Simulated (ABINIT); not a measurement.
An input for ABINIT 10.8.3 (CsSnBr3 (Pm-3m)):

```
acell 3*1.0 Angstrom
rprim 
  5.795600000000 0.000000000000 0.000000000000
  0.000000000000 5.795600000000 0.000000000000
  0.000000000000 0.000000000000 5.795600000000
ntypat 3
znucl 55 50 35
natom 5
typat 1 2 3 3 3
xred 
  0.000000000000 0.000000000000 0.000000000000
  0.500000000000 0.500000000000 0.500000000000
  0.500000000000 0.000000000000 0.500000000000
  0.500000000000 0.500000000000 0.000000000000
  0.000000000000 0.500000000000 0.500000000000
pp_dirpath "pseudos"
pseudos "Cs.upf, Sn.upf, Br.upf"
ecut 38
ngkpt 2 2 2
nshiftk 1
shiftk 0 0 0
kptopt 1
chksymbreak 0
istwfk *1
occopt 1
irdwfk 1
optdriver 4
nband 161
gwcalctyp 0
ecutsigx 38
symsigma 0
nkptgw 2
kptgw 
  0.5000000000 0.5000000000 0.5000000000
  0.0000000000 0.0000000000 0.0000000000
bdgw 
  38 44
  39 44
ecuteps 4
irdscr 1
ppmodel 1
indata_prefix "in"
outdata_prefix "out"
tmpdata_prefix "tmp"
```

```sh
OMP_NUM_THREADS=1 mpirun -n 8 abinit run.abi > log
```

**Question.** Estimate wall time and host memory on 8 MPI ranks of Arm Neoverse V2, shared host.

It took 27 s; on shared hardware allow 14 s to 54 s. Peak host memory was 3.5 GiB.

[Paths, hosts, dates, memory and timing lines, banners, echoed tables and standing remarks are left out of the program output.]

[Logs are printed without paths, hosts, clocks, repeated set-up lines and the standing remarks that a program may print on its own settings, such as how far it seeks lower states.]

[Runs of the session that timed out or met a known fault of the program may be left out.]

[Hosts, paths, dates, database ids (printed as entryN), source tags and the programs' standing remarks are cut or masked in the printed files.]

[G0W0 gaps are taken among the corrected bands and points alone; a level outside them can change the order at an edge.]

[Where the unnamed code stands beside ABINIT at settings called matched, ABINIT's density can come from a denser mesh and the files from another edition; pairs whose starting gaps differed by over 0.03 eV were left out, so agreement reads better than it is.]
